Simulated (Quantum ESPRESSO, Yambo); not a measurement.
Two runs on MgO (Fm-3m).

```cif
data_structure
_symmetry_space_group_name_H-M 'P 1'
_symmetry_Int_Tables_number 1
_cell_length_a 2.9656
_cell_length_b 2.9656
_cell_length_c 2.9656
_cell_angle_alpha 60.000
_cell_angle_beta 60.000
_cell_angle_gamma 60.000
_cell_volume 18.44
loop_
_atom_site_label
_atom_site_type_symbol
_atom_site_fract_x
_atom_site_fract_y
_atom_site_fract_z
_atom_site_occupancy
Mg1 Mg 0.00000 0.00000 0.00000 1
O2 O 0.50000 0.50000 0.50000 1
```

The cell and positions are those that the Materials Project relaxed with its own functionals (PBE, PBE+U or r2SCAN), kept fixed.

The first (Yambo, G0W0 on PBE, norm-conserving files, 4×4×4 mesh, 49 bands, screening to 129.3 eV, Godby-Needs plasmon pole) moved the gap on the mesh from 4.89 eV to 7.03 eV.

Question: What gap does the second give (Yambo, evGW on PBE, norm-conserving files, 4×4×4 mesh, 49 bands, screening to 129.3 eV, Godby-Needs plasmon pole, carried to self-consistency)?

8.04 eV, that is +1.02 eV from the first. Updating W too weakens the screening and widens the gap further.

The 4×4×4 mesh is coarse for this cell, which bears on the long-range parts of exchange and screening.

Measured cost of this study's runs, whether or not they are used above (PBE, MgO, 2 atoms, cutoff 76 Ry), all on 4 MPI ranks of Arm Neoverse V1, shared host:

| program | run | k-mesh | bands | runs | wall time |
| --- | --- | --- | --- | --- | --- |
| Quantum ESPRESSO's pw.x | SCF | 8×8×8 | – | 1 | 2.2 s |
| Quantum ESPRESSO's pw.x | states at fixed density | 4×4×4 | 49 | 1 | 1.3 s |

Each time is that of one step. Some steps read the files of earlier runs, which need not all be listed here.

[Paths, hosts, dates, memory and timing lines, banners, echoed tables and standing remarks are left out of the program output.]

[Logs are printed without paths, hosts, clocks, repeated set-up lines and the standing remarks that a program may print on its own settings, such as how far it seeks lower states.]

[Runs of the session that timed out or met a known fault of the program may be left out.]

[Hosts, paths, dates, database ids (printed as entryN), source tags and the programs' standing remarks are cut or masked in the printed files.]

[This study's Quantum ESPRESSO runs used version 7.5.]
